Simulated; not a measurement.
**SnH5CN2Cl3 (Amm2): G0W0 levels on several kinds of atomic data**

How far do the atomic datasets move the G0W0 levels of SnH5CN2Cl3 (Amm2)?

Calculated with an electronic-structure code; G0W0 on PBE, plane waves, several kinds of atomic data.

## 1. The structure

Symmetry: Amm2, No. 38, orthorhombic system. Conventional cell: a = 6.040 Å, b = 7.718 Å, c = 8.308 Å, α = 90.00°, β = 90.00°, γ = 90.00°. Sn has 6 Cl at 2.74 to 3.03 Å nearest. H has 1 N at 1.02 Å nearest. Nearest to H lie 1 N at 1.01 Å. H has 1 C at 1.09 Å nearest. Nearest to C lie 1 H at 1.09 Å and 2 N at 1.31 Å. N has 2 H at 1.01 to 1.02 Å and 1 C at 1.31 Å nearest. Farther neighbours and most contacts between anions are not listed.

As a file:

```cif
data_structure
_symmetry_space_group_name_H-M 'P 1'
_symmetry_Int_Tables_number 1
_cell_length_a 6.0405
_cell_length_b 5.6699
_cell_length_c 5.6699
_cell_angle_alpha 85.788
_cell_angle_beta 90.000
_cell_angle_gamma 90.000
_cell_volume 193.67
loop_
_atom_site_label
_atom_site_type_symbol
_atom_site_fract_x
_atom_site_fract_y
_atom_site_fract_z
_atom_site_occupancy
Sn1 Sn 0.50000 0.37225 0.37225 1
H2 H 0.20550 0.72551 0.72551 1
H3 H 0.79450 0.72551 0.72551 1
H4 H 0.32968 0.91618 0.91618 1
H5 H 0.67032 0.91618 0.91618 1
H6 H 0.00000 0.05332 0.05332 1
C7 C 0.00000 0.92172 0.92172 1
N8 N 0.19109 0.84758 0.84758 1
N9 N 0.80891 0.84758 0.84758 1
Cl10 Cl 0.50000 0.85581 0.35121 1
Cl11 Cl 0.50000 0.35121 0.85581 1
Cl12 Cl 0.00000 0.39395 0.39395 1
```

The cell and positions are those that the Materials Project relaxed with its own functionals (PBE, PBE+U or r2SCAN), kept fixed.

## 2. PAW set soft_1 data

G0W0 replaces the xc potential by the self-energy, built once from these orbitals. Only a window of levels is corrected, while the sums run over the empty bands that the input names. This step takes PAW set soft_1 files.

This step: G0W0 on PBE, plane waves, PAW; PAW set soft_1.

Input file input.yaml:

```yaml
crystal:
  lattice:
    - [6.040487, 0.0, 0.0]
    - [0.0, 3.859191, 4.153885]
    - [0.0, -3.859191, 4.153885]
  atoms:
    - { symbol: Sn, position: [0.5, 0.372251, 0.372251] }
    - { symbol: H, position: [0.205496, 0.725508, 0.725508] }
    - { symbol: H, position: [0.794504, 0.725508, 0.725508] }
    - { symbol: H, position: [0.329683, 0.916176, 0.916176] }
    - { symbol: H, position: [0.670317, 0.916176, 0.916176] }
    - { symbol: H, position: [0.0, 0.053322, 0.053322] }
    - { symbol: C, position: [0.0, 0.921717, 0.921717] }
    - { symbol: "N", position: [0.191086, 0.847581, 0.847581] }
    - { symbol: "N", position: [0.808914, 0.847581, 0.847581] }
    - { symbol: Cl, position: [0.5, 0.855812, 0.351215] }
    - { symbol: Cl, position: [0.5, 0.351215, 0.855812] }
    - { symbol: Cl, position: [0.0, 0.393951, 0.393951] }
kpoints:
  mp_grid: { grid: [2, 2, 2] }
hamiltonian:
  xc: pbe
  pseudopotentials: { kind: paw, paw: { folder: soft_1 } }
scf:
  occupations: { method: fixed }
gw:
  n_empty_bands: 807
  ecut_chi: 150.0
  qp_bands: [v6, c3]
  qp_kpoints: [[0, 0, 0]]
  screening: { model: contour_deformation }
```

Started as:

```sh
dft run input.yaml --threads 2 --pin off --max-ram 92160MiB --backend cuda --events-out ev --progress --plain --runs-dir out --devices 1 --max-vram 13GiB
```

Numbers of over 12 decimals in the logs are rounded to 6 here.

Output:

```text
GPUs: using 1 of 1 available (devices: 1).
Engine: dft, x86_64-unknown-linux-gnu
Pseudopotentials: kind: paw
Pseudopotential: Sn, paw, valence charge 14, recommended cutoff 420 eV (normal), soft_1/Sn.paw
Pseudopotential: H, paw, valence charge 1, recommended cutoff 420 eV (normal), soft_1/H.paw
Pseudopotential: C, paw, valence charge 4, recommended cutoff 420 eV (normal), soft_1/C.paw
Pseudopotential: N, paw, valence charge 5, recommended cutoff 420 eV (normal), soft_1/N.paw
Pseudopotential: Cl, paw, valence charge 7, recommended cutoff 420 eV (normal), soft_1/Cl.paw
Functional definition: PBE
  parameter kappa = 0.804
  parameter beta = 0.066725
  exchange = pbe_x(kappa = kappa, mu = beta*pi^2/3)
  correlation = pbe_c(beta = beta)
device memory: the entry about to start is reckoned to put 1.7 GiB on a device that reports 57.7 GiB free (of which the cap on the GPU budget leaves the run 13.0 GiB)
GPU FFT provider: cuFFT
GPU libraries: cuBLAS 13.8.2, cuFFT 12.4.0, cuSOLVER 12.3.4
Crystal: 12 atoms, lattice volume = 193.666 Å³
Basis set: ecut = 420 eV, 3785 PW (Γ)
Bands: 39, of which v1, the nominal top of the filled ones, is band 27 counted from 1 (26 counted from 0)
Symmetry: 4 space group operations
Space group: Amm2 (ITA 38), of the structure as read, at distance tolerance 5.8e-5 Å
k-points: 6 of 8
Non-local potential: Sn, projectors of the file, l = 0: 2, l = 1: 2, l = 2: 2, l = 3: 1
Non-local potential: H, projectors of the file, l = 0: 2, l = 1: 1
Non-local potential: C, projectors of the file, l = 0: 2, l = 1: 2, l = 2: 1
Non-local potential: N, projectors of the file, l = 0: 2, l = 1: 2, l = 2: 1
Non-local potential: Cl, projectors of the file, l = 0: 2, l = 1: 2, l = 2: 1
PAW form: soft (Blöchl's): semilocal exchange-correlation on the pseudo side does not see the compensation charge
PAW one-centre angular grid: Sn, 590 points (default); XC on 64 Gauss nodes
PAW one-centre angular grid: H, 110 points (default); XC on 64 Gauss nodes
PAW one-centre angular grid: C, 110 points (default); XC on 64 Gauss nodes
PAW one-centre angular grid: N, 110 points (default); XC on 64 Gauss nodes
PAW one-centre angular grid: Cl, 110 points (default); XC on 64 Gauss nodes
Initial density: superposition of atomic densities (chi_scale 0.1, normalization cell), built separately for each of the 2 bonded fragments (scf.initial_density.interfragment_charge_transfer: auto; true builds it for the cell as a whole; a typed value also counts as a typed key of the start: scf.initial_density.chi_scale says what that changes, if anything)
Initial wavefunctions: pseudopotential atomic-orbital guess
GPU buffer pool allocated for 72000 grid points (all kernels)
GPU transforms: local potential and band sums: pruned to the plane-wave sphere, on 45×40×40
Functional: x = pbe(κ = 0.804, μ = 0.219515), c = pbe(β = 0.066725)
SCF iter   1: F=—  HF=-10369.682744 eV  |F-HF|=—  |Δ(HF+E_count)|=         —  Δρ=7.28e-2  dr2=8.74e0  ethr=3.10e-3  ⟨swp⟩=5.0  Hψ=906  notcnv=0  defer=54
preconditioner: auto → Resta (q_TF=auto, 2.205 Å⁻¹)  ε∞=2.9  [insulator: Δε(μ)=1.127 eV  Ē_g=12.339 eV  n_scr=28 (ndim 8)  ℏωp=16.9 eV  f_vac=0.051  ε∞_Penn≈2.9]
SCF iter   2: F=—  HF=-10367.264790 eV  |F-HF|=—  |Δ(HF+E_count)|=    2.42e0  Δρ=3.25e-2  dr2=1.38e0  ethr=3.10e-3  ⟨swp⟩=3.0  Hψ=529  notcnv=0  defer=59
SCF iter   3: F=—  HF=-10366.977137 eV  |F-HF|=—  |Δ(HF+E_count)|=   2.88e-1  Δρ=1.17e-2  dr2=2.27e-1  ethr=2.56e-3  ⟨swp⟩=2.0  Hψ=372  notcnv=0  defer=59
SCF iter   4: F=—  HF=-10366.954933 eV  |F-HF|=—  |Δ(HF+E_count)|=   2.22e-2  Δρ=2.76e-3  dr2=1.60e-2  ethr=4.20e-4  ⟨swp⟩=2.0  Hψ=341  notcnv=0  defer=60
SCF iter   5: F=—  HF=-10366.960270 eV  |F-HF|=—  |Δ(HF+E_count)|=   5.34e-3  Δρ=8.56e-4  dr2=1.74e-3  ethr=2.96e-5  ⟨swp⟩=2.0  Hψ=331  notcnv=0  defer=60
SCF iter   6: F=—  HF=-10366.961937 eV  |F-HF|=—  |Δ(HF+E_count)|=   1.67e-3  Δρ=1.46e-4  dr2=5.15e-5  ethr=3.23e-6  ⟨swp⟩=2.2  Hψ=355  notcnv=0  defer=60
SCF iter   7: F=—  HF=-10366.961966 eV  |F-HF|=—  |Δ(HF+E_count)|=   2.87e-5  Δρ=4.45e-5  dr2=4.80e-6  ethr=9.54e-8  ⟨swp⟩=2.0  Hψ=359  notcnv=0  defer=59
SCF iter   8: F=—  HF=-10366.961972 eV  |F-HF|=—  |Δ(HF+E_count)|=   6.37e-6  Δρ=1.02e-5  dr2=2.87e-7  ethr=8.89e-9  ⟨swp⟩=2.2  Hψ=303  notcnv=0  defer=59
SCF iter   9: F=-10366.961973 eV  HF=-10366.961973 eV  |F-HF|=2.08e-8  |Δ(HF+E_count)|=   4.16e-7  Δρ=2.36e-6  dr2=1.15e-8  ethr=1.85e-10  ⟨swp⟩=14.7  Hψ=1532  notcnv=0
SCF 1 converged in 9 iterations: F = -10366.961973 eV  dr2 = 1.15e-8
[...]
device memory: the entry about to start is reckoned to put 2.2 GiB on a device that reports 57.6 GiB free (of which the cap on the GPU budget leaves the run 13.0 GiB)
NSCF: frozen V_eff on 6 k-points
[...]
device memory: the entry about to start is reckoned to put 4.7 GiB on a device that reports 57.7 GiB free (of which the cap on the GPU budget leaves the run 13.0 GiB)
NSCF: frozen V_eff on 6 k-points
G₀W₀ screening: q 1/6
[... further progress lines ...]
device memory: the entry about to start is reckoned to put 0.7 GiB on a device that reports 57.0 GiB free (of which the cap on the GPU budget leaves the run 13.0 GiB)
NSCF: frozen V_eff on 1 k-points
device memory: the entry about to start is reckoned to put 0.7 GiB on a device that reports 57.6 GiB free (of which the cap on the GPU budget leaves the run 13.0 GiB)
NSCF: frozen V_eff on 1 k-points
SCF converged after 9 iterations
Free energy (F): -10366.961973 eV
Harris-Foulkes:  -10366.961973 eV  (|F-HF|=2.08e-8)
Internal energy: -10366.961973 eV  (E = F + TS)
E sigma→0 (E₀):  -10366.961973 eV
Fermi energy:    2.726207 eV
--- Per-component energies (eV) ---
  E_band       = -412.269816
  E_kinetic    = 1038.467940
  E_local      = -3361.057209  (includes V_loc(G=0)·N_el)
  E_nonlocal   = 336.045655
  E_hartree    = 1323.349533
  E_xc         = -654.927117
  E_vxc        = -689.896928  (∫ρ·V_xc dr)
  E_paw        = -6705.472996  (= ΣΔE_a)
  E_vpaw       = -382.525205  (= ΣTr[D̂ρ^β])
  E_aug_tail   = -0.002679  (compensation charges beyond the density's cutoff)
  E_ewald      = -2343.365099
  E_smearing   = -0.000000  (= −TS)
  E_closure    = -0.000000  (closes the sum)
  Σ components = -10366.961973   (vs F -10366.961973, Δ=0.00e0)
--- Band table (eV; the first three rows and the last of 6) ---
  k-point 0: bands = [... 23 lower, 0.1023, 0.3613, 0.6110, 0.8246, 5.4829, 6.4660, 7.0798, 7.7506, ... 8 higher]
  k-point 1: bands = [... 23 lower, 0.5001, 0.5245, 0.7341, 1.0974, 4.9894, 5.5191, 6.6668, 7.3848, ... 8 higher]
  k-point 2: bands = [... 23 lower, 0.4163, 0.6277, 0.6805, 2.0850, 4.4968, 4.5121, 5.6514, 6.2296, ... 8 higher]
  k-point 5: bands = [... 23 lower, 0.3208, 0.7376, 0.9153, 2.7262, 3.9796, 4.3052, 4.3741, 5.7031, ... 8 higher]
--- G₀W₀: contour deformation, 7 samples at zero and on the imaginary axis and 1 off it, 8 q-points, 807 empty bands' worth ---
  eigenvalues of the whole cell's RPA ε∞ on this k-mesh (on a slab, of 1 + 4πα/V) = 8.5689, 9.9522, 10.1615; static W/v taken at q = 0 is 0.104970
    ik  band        ε_KS         Σx   Σc(E_QP)       V_xc       Z   E_QP_lin       E_QP  E_QP is
     0    22     -0.0725   -21.0544     3.2009   -16.8119  0.7199    -1.1896    -1.1140  root
     0    23      0.0981   -20.4007     3.5368   -15.8048  0.6939    -1.0495    -0.9610  root
     0    24      0.1023   -20.4587     3.3459   -16.1036  0.6977    -0.9796    -0.9069  root
     0    25      0.3613   -20.4727     3.3206   -16.1872  0.6913    -0.6675    -0.6036  root
     0    26      0.6110   -20.0854     3.4380   -15.6148  0.6888    -0.5040    -0.4216  root
     0    27      0.8246   -20.4398     3.5333   -15.8516  0.6885    -0.3195    -0.2303  root
     0    28      5.4829    -8.7389    -4.4420   -14.2393  0.7393     6.6208     6.5413  root
     0    29      6.4660    -5.6518    -4.1597   -10.2420  0.7634     6.9041     6.8964  root
     0    30      7.0798    -9.4317    -4.5620   -14.3275  0.6948     7.4190     7.4135  root
```

Wall time 12 s (1 × NVIDIA H100 80GB HBM3 (shared by 6 runs) with 2 threads of AMD EPYC 7R13 (Zen 3), shared host); peak memory 1.7 GiB; 16 s of CPU time.

Numbers from this step:

* bands summed: 834
* RPA ε∞ on this mesh (eigenvalues): 8.569, 9.952, 10.16
* plane waves in the screening matrix: 819
* q-points in the mesh: 8
* least direct G0W0 gap on the computed points: 6.772 eV

## 3. Hard PAW data

This step: G0W0 on PBE, plane waves, PAW.

input.yaml: that of step 2 with these lines changed.

```diff
@@ -22,3 +22,3 @@
   xc: pbe
-  pseudopotentials: { kind: paw, paw: { folder: soft_1 } }
+  pseudopotentials: { kind: paw, source: dft }
 scf:
```

Output:

```text
GPUs: using 1 of 1 available (devices: 1).
[...]
GPU FFT provider: cuFFT
GPU libraries: cuBLAS 13.8.2, cuFFT 12.4.0, cuSOLVER 12.3.4
Crystal: 12 atoms, lattice volume = 193.666 Å³
Basis set: ecut = 870 eV, 11305 PW (Γ)
Bands: 43, of which v1, the nominal top of the filled ones, is band 31 counted from 1 (30 counted from 0)
[... 1 set-up line left out ...]
[...]
k-points: 6 of 8
[...]
GPU buffer pool allocated for 216000 grid points (all kernels)
[...]
SCF iter   1: F=—  HF=-14071.794546 eV  |F-HF|=—  |Δ(HF+E_count)|=         —  Δρ=8.86e-2  dr2=1.30e1  ethr=3.10e-3  ⟨swp⟩=5.0  Hψ=1044  notcnv=0  defer=54
[...]
SCF iter  10: F=-14067.517788 eV  HF=-14067.517788 eV  |F-HF|=9.33e-9  |Δ(HF+E_count)|=   2.20e-7  Δρ=2.21e-6  dr2=9.36e-9  ethr=1.61e-10  ⟨swp⟩=15.3  Hψ=1563  notcnv=0
SCF 1 converged in 10 iterations: F = -14067.517788 eV  dr2 = 9.36e-9
[...]
NSCF: frozen V_eff on 6 k-points
[...]
G₀W₀ screening: q 1/6
[... further progress lines ...]
[...]
SCF converged after 10 iterations
Free energy (F): -14067.517788 eV
[...]
Internal energy: -14067.517788 eV  (E = F + TS)
E sigma→0 (E₀):  -14067.517788 eV
Fermi energy:    3.032987 eV
[...]
--- Band table (eV; the first three rows and the last of 6) ---
  k-point 0: bands = [... 27 lower, 0.4084, 0.6674, 0.9171, 1.1307, 5.7939, 6.7800, 7.3865, 8.0569, ... 8 higher]
  k-point 1: bands = [... 27 lower, 0.8060, 0.8305, 1.0401, 1.4036, 5.2959, 5.8304, 6.9733, 7.6912, ... 8 higher]
  k-point 2: bands = [... 27 lower, 0.7225, 0.9335, 0.9866, 2.3916, 4.8036, 4.8184, 5.9626, 6.5361, ... 8 higher]
  k-point 5: bands = [... 27 lower, 0.6269, 1.0437, 1.2215, 3.0330, 4.2861, 4.6115, 4.6805, 6.0150, ... 8 higher]
[...]
0    26      0.2323   -21.0477     3.1898   -16.7998  0.7199    -0.9038    -0.8256  root
     0    27      0.4042   -20.4006     3.5382   -15.8044  0.6939    -0.7397    -0.6539  root
     0    28      0.4084   -20.4589     3.3481   -16.1032  0.6977    -0.6702    -0.5992  root
     0    29      0.6674   -20.4732     3.3233   -16.1875  0.6914    -0.3576    -0.2950  root
     0    30      0.9171   -20.0861     3.4398   -15.6152  0.6889    -0.1943    -0.1140  root
     0    31      1.1307   -20.4399     3.5346   -15.8516  0.6886    -0.0098     0.0770  root
     0    32      5.7939    -8.7298    -4.4407   -14.2185  0.7395     6.9163     6.8418  root
     0    33      6.7800    -5.6299    -4.1572   -10.2150  0.7635     7.2154     7.2079  root
     0    34      7.3865    -9.4088    -4.5538   -14.3050  0.6946     7.7346     7.7287  root
```

Wall time 42 s (1 × NVIDIA H100 80GB HBM3 (shared by 6 runs) with 2 threads); peak memory 2.6 GiB.

Numbers from this step:

```yaml
bands_summed: 838
rpa_eps_infinity_on_this_mesh_eigenvalues: 8.571, 9.955, 10.17
plane_waves_in_the_screening_matrix: 819
q_points_in_the_mesh: 8
least_direct_g0w0_gap_on_the_computed_points: 6.765 eV
```

## 4. Norm-conserving data

This step: G0W0 on PBE, plane waves, norm-conserving pseudopotentials.

input.yaml: that of step 3 with these lines changed.

```diff
@@ -22,3 +22,3 @@
   xc: pbe
-  pseudopotentials: { kind: paw, source: dft }
+  pseudopotentials: { kind: nc }
 scf:
```

Output:

```text
GPUs: using 1 of 1 available (devices: 1).
[...]
GPU FFT provider: cuFFT
GPU libraries: cuBLAS 13.8.2, cuFFT 12.4.0, cuSOLVER 12.3.4
Crystal: 12 atoms, lattice volume = 193.666 Å³
Basis set: ecut = 1240 eV, 19231 PW (Γ)
Bands: 39, of which v1, the nominal top of the filled ones, is band 27 counted from 1 (26 counted from 0)
[... 1 set-up line left out ...]
[...]
k-points: 6 of 8
[...]
0    25      0.3852   -20.4760     3.3212   -16.1909  0.6915    -0.6424    -0.5789  root
     0    26      0.6359   -20.0871     3.4378   -15.6172  0.6889    -0.4779    -0.3961  root
     0    27      0.8500   -20.4391     3.5322   -15.8525  0.6886    -0.2929    -0.2043  root
     0    28      5.5120    -8.7282    -4.4391   -14.2130  0.7395     6.6330     6.5577  root
     0    29      6.4993    -5.6346    -4.1552   -10.2174  0.7636     6.9344     6.9269  root
     0    30      7.1027    -9.4207    -4.5554   -14.3226  0.6950     7.4552     7.4492  root
[key lines of the parts left out:]
SCF converged after 10 iterations
Free energy (F): -4384.977135 eV
Fermi energy:    2.748214 eV
```

Run time: 36 s. Hardware: 1 × NVIDIA H100 80GB HBM3 (shared by 6 runs) with 2 threads; peak memory 3.3 GiB; 50 s of CPU time.

Numbers from this step:

```
bands summed                                 : 834
RPA ε∞ on this mesh (eigenvalues)            : 8.543, 9.913, 10.12
plane waves in the screening matrix          : 819
least direct G0W0 gap on the computed points : 6.762 eV
```

## 5. All-electron data

This step: G0W0 on PBE, plane waves, all-electron datasets made for the crystal.

input.yaml: that of step 4 with these lines changed.

```diff
@@ -22,3 +22,3 @@
   xc: pbe
-  pseudopotentials: { kind: nc }
+  pseudopotentials: { kind: all_electron }
 scf:
```

Output:

```text
GPUs: using 1 of 1 available (devices: 1).
[...]
GPU FFT provider: cuFFT
GPU libraries: cuBLAS 13.8.2, cuFFT 12.4.0, cuSOLVER 12.3.4
Crystal: 12 atoms, lattice volume = 193.666 Å³
Basis set: ecut = 2700 eV, 61653 PW (Γ), exchange–correlation on 216×200×200 points (8 copies of the dense FFT grid, shifted against one another)
Bands: 76, of which v1, the nominal top of the filled ones, is band 63 counted from 1 (62 counted from 0)
[...]
0    61      1.7451   -20.4751     3.3051   -16.1930  0.6918     0.7034     0.7681  root
     0    62      1.9946   -20.0880     3.4230   -15.6201  0.6893     0.8670     0.9496  root
     0    63      2.2078   -20.4416     3.5176   -15.8563  0.6890     1.0507     1.1401  root
     0    64      6.8687    -8.7284    -4.4471   -14.2183  0.7396     7.9830     7.9115  root
     0    65      7.8576    -5.6302    -4.1604   -10.2143  0.7636     8.2886     8.2813  root
     0    66      8.4634    -9.4067    -4.5650   -14.3104  0.6945     8.8082     8.8021  root
[key lines of the parts left out:]
SCF converged after 10 iterations
Free energy (F): -209865.919380 eV
Fermi energy:    4.111234 eV
```

It took 1.8 min on 1 × NVIDIA H100 80GB HBM3 (shared by 6 runs) with 2 threads; peak memory 9.1 GiB; 2.9 min of CPU time.

Numbers from this step:

- bands summed: 870
- RPA ε∞ on this mesh (eigenvalues): 8.585, 9.975, 10.18
- plane waves in the screening matrix: 819
- least direct G0W0 gap on the computed points: 6.771 eV

## 6. The levels at Γ

PBE levels at Γ, in eV from the top filled level at Γ, which need not be the valence top:

| band | PAW set soft_1 | hard PAW | norm-conserving | all-electron |
| --- | --- | --- | --- | --- |
| v6 | -0.897 | -0.898 | -0.898 | -0.898 |
| v5 | -0.727 | -0.727 | -0.727 | -0.726 |
| v4 | -0.722 | -0.722 | -0.724 | -0.722 |
| v3 | -0.463 | -0.463 | -0.465 | -0.463 |
| v2 | -0.214 | -0.214 | -0.214 | -0.213 |
| v1 | 0.000 | 0.000 | 0.000 | 0.000 |
| c1 | 4.658 | 4.663 | 4.662 | 4.661 |
| c2 | 5.641 | 5.649 | 5.649 | 5.650 |
| c3 | 6.255 | 6.256 | 6.253 | 6.256 |

G0W0 levels at Γ, in eV from the top filled level at Γ, which need not be the valence top:

| band | PAW set soft_1 | hard PAW | norm-conserving | all-electron |
| --- | --- | --- | --- | --- |
| v6 | -0.884 | -0.903 | -0.901 | -0.892 |
| v5 | -0.731 | -0.731 | -0.731 | -0.731 |
| v4 | -0.677 | -0.676 | -0.678 | -0.676 |
| v3 | -0.373 | -0.372 | -0.375 | -0.372 |
| v2 | -0.191 | -0.191 | -0.192 | -0.190 |
| v1 | 0.000 | 0.000 | 0.000 | 0.000 |
| c1 | 6.772 | 6.765 | 6.762 | 6.771 |
| c2 | 7.127 | 7.131 | 7.131 | 7.141 |
| c3 | 7.644 | 7.652 | 7.654 | 7.662 |

Times are wall times on 1 × NVIDIA H100 80GB HBM3 (shared by 6 runs) with 2 threads of AMD EPYC 7R13 (Zen 3), shared host, good to a factor of about two.

| data | cutoff (eV) | plane waves | electrons | time | host memory (GiB) |
| --- | --- | --- | --- | --- | --- |
| PAW set soft_1 | 420 | 3785 | 54.0 | 12 s | 1.7 |
| hard PAW | 870 | 11305 | 62.0 | 42 s | 2.6 |
| norm-conserving | 1240 | 19231 | 54.0 | 36 s | 3.3 |
| all-electron | 2700 | 61653 | 126.0 | 1.8 min | 9.1 |

## 7. Outcome

```
PAW set soft_1  : direct gap at Γ 6.77 eV (start 4.66 eV)
hard PAW        : direct gap at Γ 6.76 eV (start 4.66 eV)
norm-conserving : direct gap at Γ 6.76 eV (start 4.66 eV)
all-electron    : direct gap at Γ 6.77 eV (start 4.66 eV)
settings        : 2×2×2 mesh, 807 empty bands, screening to 150 eV
```

**Reading.** Against the all-electron run, the direct G0W0 gap at Γ differs by +0.0002 eV (PAW set soft_1), −0.01 eV (hard PAW) and −0.01 eV (norm-conserving), and the starting gap by −0.003, +0.002 and +0.001 eV. The largest difference in any level is −0.02 eV, for c3 on PAW set soft_1 data. All runs share mesh, empty bands and screening cutoff, which are modest; harder data converge more slowly in bands, so part of the differences is basis error. The many-body steps are scalar-relativistic: spin-orbit coupling is not in them.

[Paths, hosts, dates, memory and timing lines, banners, echoed tables and standing remarks are left out of the program output.]

[Logs are printed without paths, hosts, clocks, repeated set-up lines and the standing remarks that a program may print on its own settings, such as how far it seeks lower states.]

[Runs of the session that timed out or met a known fault of the program may be left out.]

[Cells called generated may have been cut or substituted from an entry of the Crystallography Open Database or the Materials Project.]

[Hosts, paths, dates, database ids (printed as entryN), source tags and the programs' standing remarks are cut or masked in the printed files.]
